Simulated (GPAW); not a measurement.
Planning a run of GPAW 26.7.0 on Bi2Te3 (Tellurobismuthite). The input:

```python
import json
import numpy as np
from gpaw.mpi import world
from ase import Atoms
from gpaw import GPAW, PW, FermiDirac

atoms = Atoms(['Bi', 'Bi', 'Te', 'Te', 'Te'],
    cell=[[2.1930000000, 1.2661291403, 10.1656666667],
      [-2.1930000000, 1.2661291403, 10.1656666667],
      [0.0000000000, -2.5322582807, 10.1656666667]],
    scaled_positions=[[0.4000000000, 0.4000000000, 0.4000000000],
      [0.6000000000, 0.6000000000, 0.6000000000],
      [0.0000000000, 0.0000000000, 0.0000000000],
      [0.2095000000, 0.2095000000, 0.2095000000],
      [0.7905000000, 0.7905000000, 0.7905000000]],
    pbc=(True, True, True))
calc = GPAW(mode=PW(450),
    xc='LDA',
    kpts={'size': (6, 6, 6), 'gamma': True},
    occupations=FermiDirac(0.001),
    nbands=-8,
    convergence={'density': 1e-6, 'bands': -3},
    maxiter=100,
    txt='gs.txt')
atoms.calc = calc
res = {'energy': atoms.get_potential_energy()}
kpts = calc.get_ibz_k_points()
res['kpts'] = kpts
res['eigenvalues'] = [calc.get_eigenvalues(kpt=k) for k in range(len(kpts))]
res['n_electrons'] = calc.get_number_of_electrons()
calc.write('gs.gpw')

if world.rank == 0:
    with open('result.json', 'w') as f:
        json.dump(res, f, default=lambda x: x.tolist())
```

```sh
mpirun -n 8 gpaw python run.py
```

**Question.** How long will it take on 8 MPI ranks of Intel Xeon Platinum 8488C (Sapphire Rapids), shared host, and how much memory?

It took 29 s; on shared hardware allow 15 s to 58 s. Peak host memory was 2.8 GiB.

[Paths, hosts, dates, memory and timing lines, banners, echoed tables and standing remarks are left out of the program output.]

[Logs are printed without paths, hosts, clocks, repeated set-up lines and the standing remarks that a program may print on its own settings, such as how far it seeks lower states.]

[Runs of the session that timed out or met a known fault of the program may be left out.]

[Hosts, paths, dates, database ids (printed as entryN), source tags and the programs' standing remarks are cut or masked in the printed files.]
